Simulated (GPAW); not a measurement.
# Angle-resolved view of the (111) face of fcc Al (5-atom slab), part 2 of 2

How far below the vacuum do the levels of the (111) face of fcc Al (5-atom slab) lie, and where along the normal do they sit?

What experiments report for this system:
- Work function, clean Al(111): 4.24 eV (quoted literature experimental value). Quoted in “Microstructure, Corrosion and Mechanical Properties of TiC Particles/Al-5Mg Composite Fillers for Tungsten Arc Welding of 5083 Aluminum Alloy”, 2019, pmc:6766326.

GPAW 26.7.0; DFT, PBEsol, PAW datasets of GPAW, plane waves, scalar-relativistic.

So far, work function, upper face (eV): step 2 (relaxing the atoms) 4.20.

## 3. Bands by layer

The main run: bands along the zone's path, each state's share in the top and middle regions, the DOS and the planar potential.

Contents of run.py:

```python
import json
import numpy as np
from ase import Atoms
from ase.parallel import paropen
from gpaw import GPAW, PW, FermiDirac, Mixer, MixerDif, setup_paths

setup_paths.insert(0, '.')
atoms = Atoms(['Al', 'Al', 'Al', 'Al', 'Al'],
              cell=[[2.863782, 0.0, 0.0], [1.431891, 2.480108, 0.0], [0.0, 0.0, 23.353074]],
              scaled_positions=[[0.0, 0.0, 0.699859], [0.666667, 0.666667, 0.599304], [0.333333, 0.333333, 0.5], [-0.0, -0.0, 0.400694], [0.666667, 0.666667, 0.300142]],
              pbc=(True, True, True))
params = dict(mode=PW(420),
              xc='PBEsol',
              kpts={'size': (18, 18, 1), 'gamma': True},
              occupations=FermiDirac(0.05),
              nbands=-8,
              maxiter=200,
              txt='gs.txt',
              mixer=Mixer(0.05, 8, 80))
atoms.calc = calc = GPAW(**params)
atoms.get_potential_energy()
ef = calc.get_fermi_level()
nk, ns = len(calc.get_ibz_k_points()), calc.get_number_of_spins()
out = dict(free=atoms.get_potential_energy(force_consistent=True), ef=ef, nel=calc.get_number_of_electrons(), cell=atoms.cell[:], frac=atoms.get_scaled_positions(wrap=False),
           eig=[[calc.get_eigenvalues(k, s) for k in range(nk)] for s in range(ns)], forces=atoms.get_forces(apply_constraint=False))
out['v'] = calc.get_electrostatic_potential().mean(axis=(0, 1))
out['site_potential'] = calc.get_atomic_electrostatic_potentials()
dos = calc.dos(shift_fermi_level=False)
e = ef + np.arange(-30, 12, 0.05)
out['e'], out['dos'] = e - ef, dos.raw_dos(e, width=0.15)
kpts = [[-0.333333, 0.333333, 0.0], [-0.366667, 0.316667, 0.0], [-0.4, 0.3, 0.0], [-0.433333, 0.283333, 0.0], ..., [-0.35, 0.3, 0.0]]  # list cut here
bands = calc.fixed_density(kpts=kpts, symmetry='off', txt='bands.txt', convergence={'bands': -2})
out['band_e'] = [[bands.get_eigenvalues(k, s) for k in range(len(kpts))] for s in range(ns)]
bands.write('bands.gpw', mode='all')
with paropen('out.json', 'w') as f:
    json.dump(out, f, default=lambda a: a.tolist())
```

The run is started by

```sh
> gpaw-setup -f PBEsol Al > setup.log
> OMP_NUM_THREADS=1 mpirun -n 2 gpaw python run.py > run.log
```

Numbers of over 12 decimals in the logs are rounded to 6 here.

The program printed:

```text
__  _  _
 | _ |_)|_||  |
 |__||  | ||/\| - 26.7.0

units:  Angstrom and eV
cores:  2
OpenMP: True

Versions:

Paths:
        _gpaw.cpython-312-x86_64-linux-gnu.so

Git-hashes:

OMP_NUM_THREADS: 1

Environment variables:
  GPAW_CPUPY:          False
  GPAW_DEBUG:          False
  GPAW_MPI_BACKEND:    cgpaw
  GPAW_MPI_OPTIONS:    None
  GPAW_NO_C_EXTENSION: False
  GPAW_NO_GPU_MPI:     False
  GPAW_TRACE:          False
  GPAW_USE_GPUS:       False

Input parameters:
  mode=PW(ecut=420.0),
  kpts=MonkhorstPack(size=(18, 18, 1), gamma=True),
  maxiter=200,
  mixer=Pulay(name='pulay', nmaxold=8, beta=0.05, weight=80, sigma=0.015, g_ss=None),
  nbands=-8,
  occupations=Occupations(name='fermi-dirac', width=0.05, fixmagmom=False),
  xc=XC(name='PBEsol')

Diagonalizing LCAO Hamiltonian
Converting LCAO to pw mode

       Al

               Al

           Al

       Al

               Al

Atoms  # Å, Bohr magnetons
|   | symbol |        x |        y |         z |    initial magnetic moments |
|---|--------|----------|----------|-----------|-----------------------------|
| 0 |     Al | 0.000000 | 0.000000 | 16.343859 | ( 0.0000,  0.0000,  0.0000) |
| 1 |     Al | 2.863783 | 1.653406 | 13.995591 | ( 0.0000,  0.0000,  0.0000) |
| 2 |     Al | 1.431890 | 0.826702 | 11.676537 | ( 0.0000,  0.0000,  0.0000) |
| 3 |     Al | 0.000000 | 0.000000 |  9.357437 | ( 0.0000,  0.0000,  0.0000) |
| 4 |     Al | 2.863783 | 1.653406 |  7.009238 | ( 0.0000,  0.0000,  0.0000) |

Unit cell  # Å
| periodic |        x |        y |         z |   lengths |    angles |
|----------|----------|----------|-----------|-----------|-----------|
|      yes | 2.863782 | 0.000000 |  0.000000 |  2.863782 | 90.000000 |
|      yes | 1.431891 | 2.480108 |  0.000000 |  2.863782 | 90.000000 |
|      yes | 0.000000 | 0.000000 | 23.353074 | 23.353074 | 60.000000 |

Number of symmetries: 1
Symmetry operations  # r_c * U_cc + t_c -> r_c
|   | kind |            matrix            |
|---|------|------------------------------|
| 0 |  E   |  1, 0, 0,  0, 1, 0,  0, 0, 1 |

BZ-sampling:
  Number of BZ points: 324
  Number of IBZ points: 164

  Monkhorst-Pack size: [18, 18, 1]
  Monkhorst-Pack shift: [0.027778, 0.027778, 0.0]

K-points  # in reciprocal-cell coordinates
|     |                                coordinates |     weight |
|-----|--------------------------------------------|------------|
|   0 | ( -0.00000000,  -0.00000000,   0.00000000) | 0.00308642 |
|   1 | ( -0.00000000,   0.05555556,   0.00000000) | 0.00617284 |
|   2 | ( -0.00000000,   0.11111111,   0.00000000) | 0.00617284 |
|   3 | ( -0.00000000,   0.16666667,   0.00000000) | 0.00617284 |
|   4 | ( -0.00000000,   0.22222222,   0.00000000) | 0.00617284 |
|   5 | ( -0.00000000,   0.27777778,   0.00000000) | 0.00617284 |
|   6 | ( -0.00000000,   0.33333333,   0.00000000) | 0.00617284 |
|   7 | ( -0.00000000,   0.38888889,   0.00000000) | 0.00617284 |
|   8 | ( -0.00000000,   0.44444444,   0.00000000) | 0.00617284 |
|   9 | ( -0.00000000,   0.50000000,   0.00000000) | 0.00308642 |
| ... |                                            |            |
| 163 | (  0.50000000,   0.50000000,   0.00000000) | 0.00308642 |

Plane wave coefficients: 3271
Cutoff: 420.0 eV

Spin-components: 1 (collinear spins)
Bands:           15
Projectors:      25
Spin-degeneracy: 2
Datatype:        complex128

  Storage: CPU
  Wave functions: 128_746_560 bytes (64_373_280 per core)
  Projectors: 163_078_976 bytes (81_539_488 per core)

Parallelization:
  kpt:    2
  domain: 1
  band:   1

Density:
  Valence electrons: 15.0
  Components: 1
  Grid points: [ 14  14 112]
  Charge: 0.0  # |e|

Potential:
  Grid points: [ 14  14 112]

species:
  Al:
    name:    Aluminium
    Z:       13.0
    valence: 3
    core:    10
    charge:  0.0  # [|e|]
    compensation charges:
      type: gauss
      rc: 0.34  # [Å]
      lmax: 2
    cutoffs:
      filter: 1.91  # [Å]
      core: 2.36  # [Å]
    projectors
    | kind |    occ | energy [eV] | rcut [Å] |
    |------|--------|-------------|----------|
    |   3s |  2.000 |      -7.715 |    1.085 |
    |   3p |  1.000 |      -2.689 |    1.085 |
    |    s |        |      19.497 |    1.085 |
    |    p |        |      24.522 |    1.085 |
    |    d |        |       0.000 |    1.085 |

    Using partial waves for Al as LCAO basis

Reference energy: -32950.638634  # eV

eigensolver:
  PPCG
  Converge bands: occupied
  niter=2

density mixing:
  Pulay-Mixer
  Linear mixing parameters: 0.05
  Old densities: 8
  Fourier metric: weight=80, sigma=0.015

occupation numbers:
  Fermi-Dirac:
    width: 0.0500  # eV

poisson solver:
  ecut: 3360.0  # eV

xc functional:
  name: PBEsol with 2 nearest neighbor stencil

Initialization done in: 3.563 s

convergence criteria:
- Maximum [total energy] change in last 3 cyles: 0.0005 eV / valence electron
- Maximum integral of absolute [dens]ity change: 0.0001 electrons / valence electron
- Maximum integral of absolute [eigenst]ate change: 4e-08 eV^2 / valence electron
maximum number of iterations: 200

SCF iterations
|iter     |     time |      energy | eigst |  dens |
|---------|----------|-------------|-------|-------|
|iter:   1|          |  -19.768685 | -0.14 |       |
|iter:   2|          |  -19.654955 | -1.57 | -0.89 |
|iter:   3|          |  -19.622029 | -2.83 | -0.95 |
|iter:   4|          |  -19.565675 | -2.66 | -0.99 |
|iter:   5|          |  -19.552688 | -3.21 | -1.18 |
|iter:   6|          |  -19.551344 | -3.58 | -1.45 |
|iter:   7|          |  -19.552196c| -4.21 | -1.72 |
|iter:   8|          |  -19.549808c| -3.83 | -1.88 |
|iter:   9|          |  -19.549420c| -4.97 | -2.43 |
|iter:  10|          |  -19.549460c| -5.08 | -2.60 |
|iter:  11|          |  -19.549442c| -5.90 | -3.13 |
|iter:  12|          |  -19.549452c| -6.39 | -3.34 |
|iter:  13|          |  -19.549449c| -7.40 | -3.66 |
|iter:  14|          |  -19.549449c| -7.82c| -4.30c|

Converged in 14 steps
SCF loop duration: 55.676 s (3.977 s/step)
Energy contributions relative to reference atoms: (reference = -32950.638634)

Energy contributions:
  Kinetic:          16.183392
  Coulomb:          -8.276110
  Zero:             -0.025882
  External:          0.000000
  Xc:              -27.422791
  Entropy:          -0.016117
  Spinorbit:         0.000000
  ----------------------------
  Free energy:     -19.557507
  Extrapolated:    -19.549449

dipole moment: (-12.672905, -7.316705, -0.000011)  # |e|*Ang

Fermi level: 1.490
Eigenvalues  # (at kpt = [-0.000, -0.000, 0.000])
| band index |      eig [eV] | occ [0-2] |
|------------|---------------|-----------|
|          0 |        -9.364 |     2.000 |
|          1 |        -8.642 |     2.000 |
|          2 |        -7.521 |     2.000 |
|          3 |        -6.018 |     2.000 |
|          4 |        -4.082 |     2.000 |
|          5 |        -2.056 |     2.000 |
|          6 |         0.379 |     2.000 |
|          7 |         2.733 |     0.000 |
|          8 |         4.584 |     0.000 |
|          9 |         5.723 |     0.000 |
|         10 |         5.853 |     0.000 |
|         11 |         7.868 |     0.000 |
|         12 |         8.002 |     0.000 |
|         13 |        10.830 |     0.000 |
|         14 |        10.919 |     0.000 |

No gap
No difference between direct/indirect transitions

Forces  # eV/Ang
|        x |        y |        z |
|----------|----------|----------|
|  0.00000 |  0.00000 | -0.02338 |  # Al   0
| -0.00000 | -0.00000 | -0.02297 |  # Al   1
|  0.00000 |  0.00000 |  0.00008 |  # Al   2
|  0.00000 |  0.00000 |  0.02321 |  # Al   3
| -0.00000 | -0.00000 |  0.02258 |  # Al   4

Force computation time: 0.604  # s
```

The job ended after 77 s (2 MPI ranks of Intel Xeon at 2.80GHz (Skylake/Cascade Lake), shared host).

This step gave:

| Property | Result |
| --- | --- |
| free energy | -19.56 eV |
| Fermi energy | 1.490 eV |
| work function, upper face | 4.165 eV |
| work function, lower face | 4.165 eV |
| DOS at the Fermi level | 2.029 states/eV/cell |

A(k,E), total over k along the path and E. Zero: Fermi level.

Ten even steps from '_' (0.02 eV⁻¹) to '@' (4.03 eV⁻¹), each cell a mean:
```
..======++--______..--::::::--::____::==::__--..____::++==..
--**--**++++..________..::..________..--....--..__..::==::::
++::==++**..::..____________________::::::--..::--++##----++
....==**--__..::__________________::::--::--..==++--::==..::
--++++++--____..--..____________::..__..==----..______--====
--====++::..____..--::..____::--..____..==::--..____::++**--
++==%%::__::________::------::________::----::::::--========
**##++--__..::______________________..::::--::--====--..++%%
**##==....__....__________________..::__..--------....::**++
@@**::__::____::..________________::____::==::......::++==@@
%%==....__::____::::__________..--..__..::::==::--==++--++%%
**::..::__::..____::--::..::----______::__::--++**==::++**##
::--......__::______..::::::..______::..__::++--::::++****::
__::::..::__..::__________________..::__....--++**##++**::__
__--::::....__..::______________..::____::__--====++##::____
__..--....::____::::..________::::____::..::::**##++..______
____::......::____..----::----::____..::..::--::..__________
____::::::__::..______......________::__::::::______________
______--::::__::..________________::......::::______________
______..::::..__--..____________--..__::..--________________
______..::..::____::::..__..::--..__::..--::________________
________::::..::____..------::____..::::::__________________
```
Columns: k along the path (Å⁻¹) from 0 to 3.46; rows upwards: E (eV) from -7.7 to 1.61.

A(k,E), top over k along the path and E. Zero: Fermi level.

Values in eV⁻¹, 12 rows by 16 columns, each cell a mean:
```
0.60 0.64 0.77 0.15 0.07 0.34 0.40 0.39 0.18 0.12 0.52 0.31 0.31 0.13 0.67 0.39
0.49 0.73 0.63 0.31 0.08 0.04 0.05 0.04 0.04 0.24 0.44 0.40 0.55 0.79 0.60 0.53
0.61 0.84 0.35 0.07 0.33 0.13 0.05 0.07 0.28 0.21 0.32 0.47 0.31 0.15 0.42 0.63
0.71 0.82 0.20 0.13 0.06 0.31 0.38 0.37 0.16 0.04 0.34 0.52 0.37 0.43 0.65 0.65
1.09 0.43 0.20 0.26 0.07 0.04 0.05 0.04 0.03 0.21 0.18 0.45 0.47 0.43 0.28 0.97
0.98 0.23 0.26 0.09 0.31 0.09 0.04 0.05 0.23 0.21 0.21 0.46 0.37 0.43 0.66 1.06
0.48 0.28 0.16 0.26 0.08 0.33 0.35 0.36 0.19 0.11 0.25 0.34 0.65 0.56 0.84 0.68
0.23 0.33 0.21 0.20 0.21 0.05 0.06 0.05 0.08 0.32 0.14 0.28 0.79 0.95 0.67 0.13
0.06 0.36 0.25 0.15 0.26 0.30 0.12 0.20 0.37 0.11 0.24 0.26 0.52 0.47 0.12 0.03
0.02 0.28 0.26 0.25 0.08 0.17 0.35 0.27 0.07 0.21 0.21 0.39 0.16 0.05 0.03 0.02
0.01 0.12 0.38 0.20 0.30 0.09 0.05 0.05 0.22 0.21 0.29 0.33 0.04 0.02 0.01 0.01
0.01 0.02 0.33 0.30 0.12 0.32 0.34 0.34 0.19 0.23 0.35 0.16 0.01 0.01 0.01 0.01
```
Columns: k along the path (Å⁻¹) from 0 to 3.46; rows upwards: E (eV) from -7.7 to 1.61.

A(k,E), middle over k along the path and E. Zero: Fermi level.

Values in eV⁻¹, 12 rows by 16 columns, each cell a mean:
```
0.46 0.55 0.59 0.15 0.03 0.15 0.18 0.18 0.08 0.13 0.38 0.23 0.20 0.10 0.42 0.25
0.40 0.49 0.66 0.22 0.05 0.02 0.02 0.02 0.02 0.17 0.34 0.33 0.30 0.43 0.46 0.43
0.44 0.53 0.46 0.05 0.20 0.08 0.03 0.04 0.17 0.13 0.31 0.36 0.19 0.10 0.43 0.48
0.59 0.84 0.18 0.10 0.04 0.19 0.23 0.22 0.10 0.03 0.33 0.31 0.30 0.37 0.58 0.54
0.84 0.61 0.12 0.21 0.05 0.02 0.03 0.03 0.02 0.16 0.17 0.34 0.37 0.35 0.25 0.88
1.09 0.21 0.14 0.06 0.25 0.07 0.03 0.04 0.18 0.16 0.12 0.44 0.32 0.39 0.58 0.76
0.61 0.25 0.12 0.14 0.06 0.26 0.28 0.28 0.15 0.06 0.13 0.37 0.53 0.45 0.41 1.06
0.31 0.23 0.18 0.11 0.11 0.03 0.05 0.04 0.04 0.16 0.11 0.27 0.54 0.55 1.05 0.24
0.10 0.32 0.22 0.12 0.13 0.15 0.06 0.10 0.19 0.06 0.21 0.21 0.78 0.98 0.22 0.04
0.02 0.30 0.21 0.22 0.06 0.09 0.18 0.14 0.04 0.18 0.18 0.28 0.27 0.08 0.03 0.02
0.01 0.22 0.26 0.17 0.26 0.07 0.03 0.04 0.18 0.19 0.23 0.35 0.06 0.02 0.02 0.01
0.01 0.04 0.36 0.23 0.10 0.27 0.29 0.30 0.16 0.20 0.21 0.26 0.02 0.01 0.01 0.01
```
Columns: k along the path (Å⁻¹) from 0 to 3.46; rows upwards: E (eV) from -7.7 to 1.61.

Peaks of A(k,E) at the labelled points: for each region the eleven nearest the zero at most, each over 6 % of that point's highest, and the highest may be left out; weight and spread sum the levels within three half widths or 0.3 eV, so near peaks share levels. Peaks of the spectral function, the first 40 of 54 rows:

```csv
point,weight on,E (eV),A (1/eV),weight near the peak,rms spread of levels (eV)
K,total,-3.08,6.575,3,0.024
K,total,-2.4,6.362,3,0.044
K,total,-1.54,4.711,2,0
K,total,-1.04,2.685,1,0
K,total,-0.26,2.416,1,0
K,total,0.68,4.37,2,0
K,top,-3.08,1.574,0.689,0.025
K,top,-2.4,2.688,1.3,0.043
K,top,-1.54,1.562,0.653,0
K,top,-1.04,0.964,0.363,0
K,top,-0.26,0.898,0.374,0
K,top,0.68,1.519,0.694,0
K,middle,-3.08,3.426,1.622,0.023
K,middle,-2.42,0.999,0.4,0.046
K,middle,-1.54,1.588,0.694,0
K,middle,-1.04,0.757,0.273,0
K,middle,-0.26,0.621,0.251,0
K,middle,0.68,1.333,0.612,0
Γ,total,-7.5,2.134,1,0
Γ,total,-5.58,2.145,1,0
Γ,total,-3.54,2.145,1,0
Γ,total,-1.12,2.138,1,0
Γ,total,1.24,2.148,1,0
Γ,top,-7.5,0.745,0.349,0
Γ,top,-5.58,0.856,0.4,0
Γ,top,-3.54,0.768,0.358,0
Γ,top,-1.12,0.82,0.384,0
Γ,top,1.24,0.868,0.405,0
Γ,middle,-7.5,0.643,0.302,0
Γ,middle,-5.58,0.433,0.201,0
Γ,middle,-3.54,0.609,0.285,0
Γ,middle,-1.12,0.495,0.232,0
Γ,middle,1.24,0.388,0.181,0
M,total,-4.98,4.445,2,0.012
M,total,-4.28,4.478,2,0.018
M,total,-3.36,2.806,2,0.138
M,total,-3.1,2.776,2,0.138
M,total,-1.84,2.438,2,0.224
M,total,-1.4,2.42,1,0
M,total,0.28,4.088,2,0.035
```

The planar mean, electrostatic potential oscillates, so the rows of the table below give means over windows of 2.29 Å about each position, cut where the curve ends. Its maxima inside the range that stand out by 2 % of the span (Å: eV): 8.2: -0.392, 10.5: -0.487, 12.8: -0.487, 15.1: -0.392. Its minima: 7.0: -15.8, 9.4: -15.9, 11.7: -15.9, 14.0: -15.9, 16.4: -15.8.

From the Fermi level. The planar mean, electrostatic potential by z; means over each step:

| z (Å) | planar mean, electrostatic potential (eV) |
| --- | --- |
| 1.15 | 4.16 |
| 3.44 | 4.14 |
| 5.72 | -0.654 |
| 8.02 | -6.77 |
| 10.30 | -7.01 |
| 12.59 | -7.01 |
| 14.88 | -6.84 |
| 17.18 | -4.31 |
| 19.46 | 4.10 |
| 21.75 | 4.16 |

The DOS has structure finer than the step of the table below, so its rows give means over 0.5 eV, whole bins alone (the curve runs from -12.1 to 1.7 eV). Peaks (eV: height): -3.50: 2.29, -3.00: 2.23, -2.20: 2.45, -1.00: 2.81, -0.20: 2.68, 0.40: 2.37, 1.50: 2.89.

DOS against E, zero at the Fermi level; means over each step:

```csv
E (eV),DOS (states/eV/cell)
-11.5,0
-11.0,0.0711
-10.5,0.306
-10.0,0.533
-9.5,0.618
-9.0,0.753
-8.5,0.856
-8.0,1.00
-7.5,1.09
-7.0,1.19
-6.5,1.32
-6.0,1.13
-5.5,1.65
-5.0,1.40
-4.5,1.64
-4.0,1.52
-3.5,1.91
-3.0,2.00
-2.5,1.88
-2.0,1.77
-1.5,1.79
-1.0,2.23
-0.5,2.11
0.0,2.25
0.5,2.29
1.0,2.01
```

Electrostatic potential energy averaged over the atom's compensation charge by atom:

```csv
atom,electrostatic potential energy averaged over the atom's compensation charge (eV)
Al1,-63.7
Al2,-63.6
Al3,-63.5
Al4,-63.6
Al5,-63.7
```

States with weight above 0.08 nearest the zero at K of the zone, within the window kept, -8.0 to 1.6 eV (levels that the program groups as degenerate share a row):

```
E (eV)  weight, total  weight, top  weight, middle
 -3.09           2.00         0.43            1.13
 -3.04           1.00         0.26            0.49
 -2.46           1.00         0.40            0.20
 -2.37           2.00         0.90            0.20
 -1.54           2.00         0.65            0.69
 -1.03           1.00         0.36            0.27
 -0.26           1.00         0.37            0.25
  0.69           2.00         0.69            0.61
```

States with weight above 0.08 nearest the zero at Γ of the zone, within the window kept, -8.0 to 1.6 eV (levels that the program groups as degenerate share a row):

```csv
E (eV),"weight, total","weight, top","weight, middle"
-7.51,1.00,0.35,0.30
-5.57,1.00,0.40,0.20
-3.55,1.00,0.36,0.28
-1.11,1.00,0.38,0.23
1.24,1.00,0.41,0.18
```

States with weight above 0.08 nearest the zero at M of the zone, within the window kept, -8.0 to 1.6 eV (levels that the program groups as degenerate share a row):

```
E (eV)  weight, total  weight, top  weight, middle
 -4.99           1.00         0.22            0.57
 -4.96           1.00         0.24            0.52
 -4.30           1.00         0.42            0.16
 -4.27           1.00         0.45            0.11
 -3.37           1.00         0.34            0.32
 -3.09           1.00         0.34            0.32
 -1.85           1.00         0.36            0.28
 -1.41           1.00         0.34            0.31
  0.24           1.00         0.42            0.15
  0.31           1.00         0.37            0.26
```

The largest force component on a free atom is 0.023 eV/Å, so the atoms are at rest for these settings too. The work function differs by 0.04 eV from that of the relaxation's coarser mesh, a measure of the mesh error.

## 4. Outcome

- work function: 4.16 eV

In words: The Fermi level of the (111) face of fcc Al (5-atom slab) lies 4.16 eV below the vacuum. No level with weight over 0.3 between −3.0 and 1.6 eV at the labelled points has over 36 % of its weight in the top region and under 6 % in the middle, the test used here for a surface state; levels near these limits can still be surface states of a thicker slab. Against experiment, the work function is 4.16 eV here and 4.24 eV measured (quoted in “Microstructure, Corrosion and Mechanical Properties of TiC Particles/Al-5Mg Composite Fillers for Tungsten Arc Welding of 5083 Aluminum Alloy”, 2019, pmc:6766326), 0.08 eV lower in the calculation. Small or evenly spaced maxima in the DOS and spectra can be ripples of the k-mesh or the slab's few quantum-well levels. The slab's own atoms span 9.3 Å, so bulk bands appear as a few quantum-well levels, and states of the two faces can mix.

[Logs are printed without paths, hosts, clocks, repeated set-up lines and the standing remarks that a program may print on its own settings, such as how far it seeks lower states.]

[Hosts, paths, dates, database ids (printed as entryN), source tags and the programs' standing remarks are cut or masked in the printed files.]

[Maps of the electrostatic potential energy from the unnamed code leave out the sawtooth potential of an applied field or a dipole correction, so their vacuum need not be flat; work functions include it.]
